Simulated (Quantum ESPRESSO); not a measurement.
# E(M) of CaMnO3

Wanted: E(M) for CaMnO3 from a parallel start.

Main program and level: Quantum ESPRESSO 7.5; PBE with U = 3.2 eV on Mn d (ortho-atomic projectors); plane waves with GBRV 1.5 PBE potentials, no spin-orbit coupling.

### Step 1. The starting structure

Symmetry: Pm-3m, No. 221, cubic system. Conventional cell: a = 3.802 Å, b = 3.802 Å, c = 3.802 Å, α = 90.00°, β = 90.00°, γ = 90.00°. Nearest to Ca lie 12 O at 2.69 Å. Nearest to Mn lie 6 O at 1.90 Å. Nearest to O lie 2 Mn at 1.90 Å and 4 Ca at 2.69 Å. Farther neighbours and most contacts between anions are not listed.

The cell comes from Materials Project 2023-11-01, a database of computed structures, and need not be the stable phase.

### Step 2. No moment imposed

pw.in reads:

```
&CONTROL
  calculation = 'scf'
  prefix = 'pwscf'
  outdir = './tmp'
  pseudo_dir = './pseudo'
  disk_io = 'nowf'
  tprnfor = .true.
  tstress = .true.
/
&SYSTEM
  ibrav = 0
  nat = 5
  ntyp = 3
  ecutwfc = 40
  ecutrho = 280
  nbnd = 33
  occupations = 'smearing'
  smearing = 'fd'
  degauss = 0.00734986
  nspin = 2
  starting_magnetization(1) = 0
  starting_magnetization(2) = 0.3
  starting_magnetization(3) = 0
/
&ELECTRONS
  conv_thr = 1d-08
  electron_maxstep = 150
  mixing_beta = 0.3
/
ATOMIC_SPECIES
Ca     40.0780 ca_pbe_v1.uspp.F.UPF
Mn     54.9380 mn_pbe_v1.5.uspp.F.UPF
O      15.9990 o_pbe_v1.2.uspp.F.UPF
CELL_PARAMETERS angstrom
   3.8017160000    0.0000000000    0.0000000000
   0.0000000000    3.8017160000    0.0000000000
   0.0000000000    0.0000000000    3.8017160000
ATOMIC_POSITIONS crystal
Ca      0.5000000000    0.5000000000    0.5000000000
Mn      0.0000000000    0.0000000000    0.0000000000
O       0.5000000000    0.0000000000    0.0000000000
O       0.0000000000    0.5000000000    0.0000000000
O       0.0000000000    0.0000000000    0.5000000000
K_POINTS automatic
6 6 6 0 0 0
HUBBARD {ortho-atomic}
U Mn-3d 3.2000
```

Launch:

```bash
OMP_NUM_THREADS=1 mpirun -n 2 pw.x -nk 2 -in pw.in > pw.out
```

The program printed:

```text
Program PWSCF v.7.5 starts

     Message from routine setup:
     using ibrav=0 with symmetry is DISCOURAGED, use correct ibrav instead

     K-points division:     npool     =       2
     Subspace diagonalization in iterative solution of the eigenvalue problem:

     G-vector sticks info
     --------------------
     sticks:   dense  smooth     PW     G-vecs:    dense   smooth      PW
     Sum        1153     665    213                29423    12797    2205

     Using Slab Decomposition

     bravais-lattice index     =            0
     lattice parameter (alat)  =       7.1842  a.u.
     unit-cell volume          =     370.7965 (a.u.)^3
     number of atoms/cell      =            5
     number of atomic types    =            3
     number of electrons       =        43.00
     number of Kohn-Sham states=           33
     kinetic-energy cutoff     =      40.0000  Ry
     charge density cutoff     =     280.0000  Ry
     scf convergence threshold =      1.0E-08
     mixing beta               =       0.3000
     number of iterations used =            8  plain     mixing
     Exchange-correlation= SLA  PW   PBE  PBE
                           (   1   4   3   4   0   0   0)
     Hubbard projectors: ortho-atomic
     Hubbard parameters of DFT+U (Dudarev formulation) in eV:
     U(Mn-3d) =  3.2000

     Internal variables: lda_plus_u =T, lda_plus_u_kind = 0

     Internal variables: orbital_resolved =F, hub_pot_fix =F, apply_U = F

     celldm(1)=   7.184202  celldm(2)=   0.000000  celldm(3)=   0.000000
     celldm(4)=   0.000000  celldm(5)=   0.000000  celldm(6)=   0.000000

     crystal axes: (cart. coord. in units of alat)
               a(1) = (   1.000000   0.000000   0.000000 )
               a(2) = (   0.000000   1.000000   0.000000 )
               a(3) = (   0.000000   0.000000   1.000000 )

     reciprocal axes: (cart. coord. in units 2 pi/alat)
               b(1) = (  1.000000  0.000000  0.000000 )
               b(2) = (  0.000000  1.000000  0.000000 )
               b(3) = (  0.000000  0.000000  1.000000 )

     PseudoPot. # 1 for Ca read from file:
     ca_pbe_v1.uspp.F.UPF
     Pseudo is Ultrasoft + core correction, Zval = 10.0
     Generated by new atomic code, or converted to UPF format
     Using radial grid of  845 points,  6 beta functions with:
                l(1) =   0
                l(2) =   0
                l(3) =   1
                l(4) =   1
                l(5) =   2
                l(6) =   2
     Q(r) pseudized with  8 coefficients,  rinner =    1.500   1.500   1.500
                                                       1.500   1.500

     PseudoPot. # 2 for Mn read from file:
     mn_pbe_v1.5.uspp.F.UPF
     Pseudo is Ultrasoft + core correction, Zval = 15.0
     Generated by new atomic code, or converted to UPF format
     Using radial grid of  859 points,  6 beta functions with:
                l(1) =   0
                l(2) =   0
                l(3) =   1
                l(4) =   1
                l(5) =   2
                l(6) =   2
     Q(r) pseudized with  8 coefficients,  rinner =    0.950   0.950   0.950
                                                       0.950   0.950

     PseudoPot. # 3 for O  read from file:
     o_pbe_v1.2.uspp.F.UPF
     Pseudo is Ultrasoft + core correction, Zval =  6.0
     Generated by new atomic code, or converted to UPF format
     Using radial grid of  737 points,  5 beta functions with:
                l(1) =   0
                l(2) =   0
                l(3) =   1
                l(4) =   1
                l(5) =   2
     Q(r) pseudized with  8 coefficients,  rinner =    0.900   0.900   0.900
                                                       0.900   0.900

     atomic species   valence    mass     pseudopotential
     Ca               10.00    40.07800     Ca( 1.00)
     Mn               15.00    54.93800     Mn( 1.00)
     O                 6.00    15.99900     O ( 1.00)

     Starting magnetic structure
     atomic species   magnetization
     Ca              0.000
     Mn              0.300
     O               0.000

     48 Sym. Ops., with inversion, found

   Cartesian axes

     site n.     atom                  positions (alat units)
         1        Ca     tau(   1) = (   0.5000000   0.5000000   0.5000000  )
         2        Mn     tau(   2) = (   0.0000000   0.0000000   0.0000000  )
         3        O      tau(   3) = (   0.5000000   0.0000000   0.0000000  )
         4        O      tau(   4) = (   0.0000000   0.5000000   0.0000000  )
         5        O      tau(   5) = (   0.0000000   0.0000000   0.5000000  )

     number of k points=    20  Fermi-Dirac smearing, width (Ry)=  0.0073
                       cart. coord. in units 2pi/alat
        k(    1) = (   0.0000000   0.0000000   0.0000000), wk =   0.0046296
        k(    2) = (   0.0000000   0.0000000   0.1666667), wk =   0.0277778
        k(    3) = (   0.0000000   0.0000000   0.3333333), wk =   0.0277778
        k(    4) = (   0.0000000   0.0000000  -0.5000000), wk =   0.0138889
        k(    5) = (   0.0000000   0.1666667   0.1666667), wk =   0.0555556
        [... 15 further k-points ...]

     Dense  grid:    29423 G-vectors     FFT dimensions: (  40,  40,  40)

     Smooth grid:    12797 G-vectors     FFT dimensions: (  30,  30,  30)

     Check: negative core charge=   -0.000029
     Generating pointlists ...
     new r_m :   0.2917 (alat units)  2.0955 (a.u.) for type    1
     new r_m :   0.2063 (alat units)  1.4817 (a.u.) for type    2
     new r_m :   0.2063 (alat units)  1.4817 (a.u.) for type    3

     Initial potential from superposition of free atoms

     starting charge      42.4945, renormalised to      43.0000

     STARTING HUBBARD OCCUPATIONS:

     =================== HUBBARD OCCUPATIONS ===================
     ------------------------ ATOM    2 ------------------------
     Tr[ns(  2)] (up, down, total) =   5.00000  0.00000  5.00000
     Atomic magnetic moment for atom   2 =   5.00000
     [... lines left out ...]
     Number of occupied Hubbard levels =    5.0000

     Atomic wfc used for Hubbard projectors are orthogonalized

     Starting wfcs are   35 randomized atomic wfcs

     Self-consistent Calculation

     iteration #  1     ecut=    40.00 Ry     beta= 0.30
     Davidson diagonalization with overlap
     ethr =  1.00E-02,  avg # of iterations =  4.1

     =================== HUBBARD OCCUPATIONS ===================
     ------------------------ ATOM    2 ------------------------
     Tr[ns(  2)] (up, down, total) =   3.53877  0.38717  3.92593
     Atomic magnetic moment for atom   2 =   3.15160
     [... lines left out ...]
     Number of occupied Hubbard levels =    3.9259

     total energy              =    -382.70327410 Ry
     estimated scf accuracy    <       2.41798908 Ry

     total magnetization       =     3.00 Bohr mag/cell
     absolute magnetization    =     3.36 Bohr mag/cell

     iteration #  2     ecut=    40.00 Ry     beta= 0.30
     Davidson diagonalization with overlap
     ethr =  5.62E-03,  avg # of iterations =  2.0

     total energy              =    -383.10319254 Ry
     estimated scf accuracy    <       0.71170876 Ry

     total magnetization       =     3.47 Bohr mag/cell
     absolute magnetization    =     3.82 Bohr mag/cell

     iteration #  3     ecut=    40.00 Ry     beta= 0.30
     Davidson diagonalization with overlap
     ethr =  1.66E-03,  avg # of iterations =  1.3

     total energy              =    -383.20842234 Ry
     estimated scf accuracy    <       0.16521011 Ry

     total magnetization       =     3.04 Bohr mag/cell
     absolute magnetization    =     3.45 Bohr mag/cell

     [... further iterations left out ...]

     iteration # 11     ecut=    40.00 Ry     beta= 0.30
     Davidson diagonalization with overlap
     ethr =  2.08E-07,  avg # of iterations =  1.9

     negative rho (up, down):  0.000E+00 2.296E-04

     total energy              =    -383.24693767 Ry
     estimated scf accuracy    <       0.00000136 Ry

     total magnetization       =     3.19 Bohr mag/cell
     absolute magnetization    =     3.55 Bohr mag/cell

     iteration # 12     ecut=    40.00 Ry     beta= 0.30
     Davidson diagonalization with overlap
     ethr =  3.16E-09,  avg # of iterations =  2.0

     negative rho (up, down):  0.000E+00 2.284E-04

     total energy              =    -383.24693733 Ry
     estimated scf accuracy    <       0.00000356 Ry

     total magnetization       =     3.19 Bohr mag/cell
     absolute magnetization    =     3.55 Bohr mag/cell

     iteration # 13     ecut=    40.00 Ry     beta= 0.30
     Davidson diagonalization with overlap
     ethr =  3.16E-09,  avg # of iterations =  1.5

     negative rho (up, down):  0.000E+00 2.284E-04

     total energy              =    -383.24693801 Ry
     estimated scf accuracy    <       0.00000003 Ry

     total magnetization       =     3.19 Bohr mag/cell
     absolute magnetization    =     3.55 Bohr mag/cell

     iteration # 14     ecut=    40.00 Ry     beta= 0.30
     Davidson diagonalization with overlap
     ethr =  7.83E-11,  avg # of iterations =  2.0

     negative rho (up, down):  0.000E+00 2.284E-04

     Magnetic moment per site  (integrated on atomic sphere of radius R)
     atom   1 (R=0.292)  charge=  7.9943  magn=  0.0093
     atom   2 (R=0.206)  charge= 11.6995  magn=  2.7231
     atom   3 (R=0.206)  charge=  5.2547  magn=  0.0095
     atom   4 (R=0.206)  charge=  5.2547  magn=  0.0095
     atom   5 (R=0.206)  charge=  5.2547  magn=  0.0095

     End of self-consistent calculation

     =================== HUBBARD OCCUPATIONS ===================
     ------------------------ ATOM    2 ------------------------
     Tr[ns(  2)] (up, down, total) =   4.06332  0.99452  5.05784
     Atomic magnetic moment for atom   2 =   3.06879
     [... lines left out ...]
     Number of occupied Hubbard levels =    5.0578

     [... lines left out ...]
     the Fermi energy is     9.6771 ev

!    total energy              =    -383.24693811 Ry
     estimated scf accuracy    <          1.3E-09 Ry
     smearing contrib. (-TS)   =      -0.00331603 Ry
     internal energy E=F+TS    =    -383.24362208 Ry

     The total energy is F=E-TS. E is the sum of the following terms:
     one-electron contribution =    -172.46749227 Ry
     hartree contribution      =     107.95401925 Ry
     xc contribution           =     -60.47108842 Ry
     ewald contribution        =    -258.40955407 Ry
     Hubbard energy            =       0.15049343 Ry

     total magnetization       =     3.19 Bohr mag/cell
     absolute magnetization    =     3.55 Bohr mag/cell

     convergence has been achieved in  14 iterations

     negative rho (up, down):  0.000E+00 2.284E-04

     Forces acting on atoms (cartesian axes, Ry/au):

     atom    1 type  1   force =     0.00000000    0.00000000    0.00000000
     atom    2 type  2   force =     0.00000000    0.00000000    0.00000000
     atom    3 type  3   force =     0.00000000    0.00000000    0.00000000
     atom    4 type  3   force =     0.00000000    0.00000000    0.00000000
     atom    5 type  3   force =     0.00000000    0.00000000    0.00000000

     Total force =     0.000000     Total SCF correction =     0.000000

     Computing stress (Cartesian axis) and pressure

     negative rho (up, down):  0.000E+00 2.284E-04
          total   stress  (Ry/bohr**3)                   (kbar)     P=       -8.35
  -0.00005677   0.00000000   0.00000000           -8.35        0.00        0.00
   0.00000000  -0.00005677   0.00000000            0.00       -8.35        0.00
   0.00000000   0.00000000  -0.00005677            0.00        0.00       -8.35

=------------------------------------------------------------------------------=
   JOB DONE.
=------------------------------------------------------------------------------=
```

Elapsed: 27 s, on 2 MPI ranks of Arm Neoverse V2, shared host; peak memory 0.3 GiB.

Spin moment in the atom's sphere by atom:

```csv
atom,spin moment in the atom's sphere (μB)
Ca1,0.01
Mn2,2.72
O3,0.01
O4,0.01
O5,0.01
```

Numbers from this step:

```yaml
smearing_term_ts: 0.04512 eV
pressure: -0.8351 GPa
magnetization: 3.191 μB
absolute_magnetization: 3.55 μB
final_state: ferromagnetic
```

### Step 3. Moment fixed at 0 μB

The two spin channels are filled to separate Fermi energies, so that the total moment meets the target. Half of the up one less the down one is the slope dE/dM.

pw.in, as its differences from that of step 2:

```diff
@@ -21,4 +21,5 @@
   starting_magnetization(1) = 0
-  starting_magnetization(2) = 0.3
+  starting_magnetization(2) = 0.015
   starting_magnetization(3) = 0
+  tot_magnetization = 0
 /
```

The program printed:

```text
     [... lines left out ...]
Program PWSCF v.7.5 starts
     [... lines left out ...]
     number of atoms/cell      =            5
     [... lines left out ...]
     number of electrons       =        43.00 (up:  21.50, down:  21.50)
     number of Kohn-Sham states=           33
     kinetic-energy cutoff     =      40.0000  Ry
     charge density cutoff     =     280.0000  Ry
     scf convergence threshold =      1.0E-08
     [... lines left out ...]
     48 Sym. Ops., with inversion, found
     [... lines left out ...]
     number of k points=    20  Fermi-Dirac smearing, width (Ry)=  0.0073
     [... lines left out ...]
     iteration # 21     ecut=    40.00 Ry     beta= 0.30
     [... lines left out ...]
     Magnetic moment per site  (integrated on atomic sphere of radius R)
     atom   1 (R=0.292)  charge=  7.9858  magn= -0.0000
     atom   2 (R=0.206)  charge= 11.7243  magn= -0.0001
     atom   3 (R=0.206)  charge=  5.2338  magn=  0.0001
     atom   4 (R=0.206)  charge=  5.2338  magn=  0.0001
     atom   5 (R=0.206)  charge=  5.2338  magn=  0.0001
     [... lines left out ...]
     Tr[ns(  2)] (up, down, total) =   2.66328  2.66342  5.32670
     [... lines left out ...]
     the spin up/dw Fermi energies are    10.3771   10.3770 ev
!    total energy              =    -383.07997729 Ry
     estimated scf accuracy    <          5.4E-09 Ry
     smearing contrib. (-TS)   =      -0.01553479 Ry
     [... lines left out ...]
     total magnetization       =    -0.00 Bohr mag/cell
     absolute magnetization    =     0.00 Bohr mag/cell
     convergence has been achieved in  21 iterations
     [... lines left out ...]
     Total force =     0.000000     Total SCF correction =     0.000000
     [... lines left out ...]
          total   stress  (Ry/bohr**3)                   (kbar)     P=      -81.86
     [... lines left out ...]
```

The job ended after 37 s (2 MPI ranks; peak memory 0.3 GiB).

Numbers from this step:

| Item | Value |
| --- | --- |
| magnetization | 0 μB |
| absolute magnetization | 0 μB |
| half the difference of the two Fermi energies | 0.1 meV |
| largest moment | 0 μB |

### Step 4. Moment fixed at 0.718 μB

pw.in, as its differences from that of step 3:

```diff
@@ -21,5 +21,5 @@
   starting_magnetization(1) = 0
-  starting_magnetization(2) = 0.015
+  starting_magnetization(2) = 0.0479
   starting_magnetization(3) = 0
-  tot_magnetization = 0
+  tot_magnetization = 0.718
 /
```

The program printed:

```text
     [... lines left out ...]
Program PWSCF v.7.5 starts
     [... lines left out ...]
     number of atoms/cell      =            5
     [... lines left out ...]
     number of electrons       =        43.00 (up:  21.86, down:  21.14)
     number of Kohn-Sham states=           33
     kinetic-energy cutoff     =      40.0000  Ry
     charge density cutoff     =     280.0000  Ry
     scf convergence threshold =      1.0E-08
     [... lines left out ...]
     48 Sym. Ops., with inversion, found
     [... lines left out ...]
     number of k points=    20  Fermi-Dirac smearing, width (Ry)=  0.0073
     [... lines left out ...]
     iteration # 14     ecut=    40.00 Ry     beta= 0.30
     [... lines left out ...]
     Magnetic moment per site  (integrated on atomic sphere of radius R)
     atom   1 (R=0.292)  charge=  7.9866  magn=  0.0022
     atom   2 (R=0.206)  charge= 11.7242  magn=  0.7231
     atom   3 (R=0.206)  charge=  5.2344  magn= -0.0304
     atom   4 (R=0.206)  charge=  5.2344  magn= -0.0304
     atom   5 (R=0.206)  charge=  5.2344  magn= -0.0304
     [... lines left out ...]
     Tr[ns(  2)] (up, down, total) =   3.06150  2.24906  5.31055
     [... lines left out ...]
     the spin up/dw Fermi energies are     9.9243   10.8921 ev
!    total energy              =    -383.09285793 Ry
     estimated scf accuracy    <          2.8E-09 Ry
     smearing contrib. (-TS)   =      -0.01452733 Ry
     [... lines left out ...]
     total magnetization       =     0.72 Bohr mag/cell
     absolute magnetization    =     0.93 Bohr mag/cell
     convergence has been achieved in  14 iterations
     [... lines left out ...]
     Total force =     0.000000     Total SCF correction =     0.000000
     [... lines left out ...]
          total   stress  (Ry/bohr**3)                   (kbar)     P=      -76.51
     [... lines left out ...]
```

It took 27 s on 2 MPI ranks; peak memory 0.29 GiB.

Spin moment in the atom's sphere by atom:

```csv
atom,spin moment in the atom's sphere (μB)
Ca1,0.002
Mn2,0.723
O3,-0.030
O4,-0.030
O5,-0.030
```

Numbers from this step:

- magnetization: 0.718 μB
- absolute magnetization: 0.93 μB
- half the difference of the two Fermi energies: -483.9 meV

### Step 5. Moment fixed at 1.436 μB

pw.in, as its differences from that of step 4:

```diff
@@ -15,3 +15,3 @@
   ecutrho = 280
-  nbnd = 33
+  nbnd = 34
   occupations = 'smearing'
@@ -21,5 +21,5 @@
   starting_magnetization(1) = 0
-  starting_magnetization(2) = 0.0479
+  starting_magnetization(2) = 0.0957
   starting_magnetization(3) = 0
-  tot_magnetization = 0.718
+  tot_magnetization = 1.436
 /
```

The program printed:

```text
     [... lines left out ...]
Program PWSCF v.7.5 starts
     [... lines left out ...]
     number of atoms/cell      =            5
     [... lines left out ...]
     number of electrons       =        43.00 (up:  22.22, down:  20.78)
     number of Kohn-Sham states=           34
     kinetic-energy cutoff     =      40.0000  Ry
     charge density cutoff     =     280.0000  Ry
     scf convergence threshold =      1.0E-08
     [... lines left out ...]
     48 Sym. Ops., with inversion, found
     [... lines left out ...]
     number of k points=    20  Fermi-Dirac smearing, width (Ry)=  0.0073
     [... lines left out ...]
     iteration # 14     ecut=    40.00 Ry     beta= 0.30
     [... lines left out ...]
     Magnetic moment per site  (integrated on atomic sphere of radius R)
     atom   1 (R=0.292)  charge=  7.9892  magn=  0.0057
     atom   2 (R=0.206)  charge= 11.7244  magn=  1.4396
     atom   3 (R=0.206)  charge=  5.2361  magn= -0.0616
     atom   4 (R=0.206)  charge=  5.2361  magn= -0.0616
     atom   5 (R=0.206)  charge=  5.2361  magn= -0.0616
     [... lines left out ...]
     Tr[ns(  2)] (up, down, total) =   3.43707  1.82471  5.26179
     [... lines left out ...]
     the spin up/dw Fermi energies are     9.5969   11.3596 ev
!    total energy              =    -383.12976219 Ry
     estimated scf accuracy    <          5.6E-09 Ry
     smearing contrib. (-TS)   =      -0.01085807 Ry
     [... lines left out ...]
     total magnetization       =     1.44 Bohr mag/cell
     absolute magnetization    =     1.85 Bohr mag/cell
     convergence has been achieved in  14 iterations
     [... lines left out ...]
     Total force =     0.000000     Total SCF correction =     0.000000
     [... lines left out ...]
          total   stress  (Ry/bohr**3)                   (kbar)     P=      -58.98
     [... lines left out ...]
```

Run time: 28 s. Hardware: 2 MPI ranks; peak memory 0.3 GiB; 57 s of CPU time.

Numbers from this step:

```
magnetization                                 : 1.436 μB
absolute magnetization                        : 1.854 μB
half the difference of the two Fermi energies : -881.3 meV
largest moment                                : 1.440 μB
```

(Part 1 of 2 ends here.)

[Logs and program files are shortened in this print: banners, set-up blocks, solver, clock and traceback lines can be left out without a mark of their own.]

[Logs are printed without paths, hosts, clocks, repeated set-up lines and the standing remarks that a program may print on its own settings, such as how far it seeks lower states.]

[Hosts, paths, dates, database ids (printed as entryN), source tags and the programs' standing remarks are cut or masked in the printed files.]

[Where a cell is said to come from a database of computed structures, the database is the Materials Project.]
